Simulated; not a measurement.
# PbSe (Clausthalite, Fm-3m): free strain along [111] against strain, fitted and tested on a withheld row

System: PbSe (Clausthalite, Fm-3m), 1 Se and 1 Pb in the cell. From the study “PbSe (Clausthalite, Fm-3m) under biaxial strain in the (111) plane”.

Method: DFT LDA, scalar-relativistic, plane waves, PAW; PAW set soft_1. Settings shared by all rows: cutoff 420 eV, Gaussian occupations, smearing width 0.01 eV. Spin-orbit coupling is left out, which can matter for the heavy elements here. The PAW files were made for PBE; the program adapts parts of them to the functional of the run, but their partial waves stay those of PBE, an approximation that was not tested in this session. Only the zone centre was solved, so an instability at another wavevector cannot show here.

Stress is positive in compression; energies are extrapolated to zero smearing, and E0 is that at rest; imaginary frequencies occur in the series; the edges not held and the atoms are relaxed in each cell; all runs use 12×12×12 k points and Gaussian smearing of 0.01 eV.

The table, with one value held back:

| strain (%) | free strain along [111] (%) |
| --- | --- |
| -4 | ? |
| -3 | 3.328 |
| -2 | 2.215 |
| -1 | 1.119 |
| 0 | 0.000 |
| 1 | -1.149 |
| 2 | -2.279 |
| 3 | -3.418 |
| 4 | -4.576 |

**Question.** Choose a law, fit it, and give the withheld free strain along [111] (strain = -4 %).

**Law.** A free edge answers a strain in proportion at first, so a cubic holds the ratio and its change. In symbols, y = c0 + c1 x + c2 x² + c3 x³, both in %, with free strain along [111] in %.

**Fit.** Least squares on 8 rows gives c0 = -0.0084545, c1 = -1.12625, c2 = -0.0045152 and c3 = 1.7677e-4.

| strain (%) | computed | fit | computed − fit |
| --- | --- | --- | --- |
| -3 | 3.328 | 3.3249 | 0.0031 |
| -2 | 2.215 | 2.2246 | -0.0096 |
| -1 | 1.119 | 1.1131 | 0.0059 |
| 0 | 0.000 | -0.0085 | 0.0085 |
| 1 | -1.149 | -1.1390 | -0.0100 |
| 2 | -2.279 | -2.2776 | -0.0014 |
| 3 | -3.418 | -3.4231 | 0.0051 |
| 4 | -4.576 | -4.5744 | -0.0016 |

At zero strain the ratio is −c1 = 1.13, the biaxial relaxation ratio of this plane.

**Prediction.** At strain = -4 % the law predicts 4.4130 %. The computed value is 4.475 %, 0.0620 above the prediction (1.4 % of it). The row lies beyond the fitted rows, so this is an extrapolation. The miss is 9.6 times the rms residual of the fit, 0.0065.

Measured cost of this study's runs, whether or not they are used above (LDA, PbSe, 2 atoms, cutoff 420 eV), all on 4 threads of AMD EPYC (Zen 3), shared host:

| run | k-mesh | runs | wall time |
| --- | --- | --- | --- |
| cell relaxation | 10×10×10 | 1 | 9.1 s |
| cell relaxation | 12×12×12 | 9 | 11 to 27 s each |
| DFPT phonons | 12×12×12 | 9 | 33 to 79 s each |

[Hosts, paths, dates, database ids (printed as entryN), source tags and the programs' standing remarks are cut or masked in the printed files.]
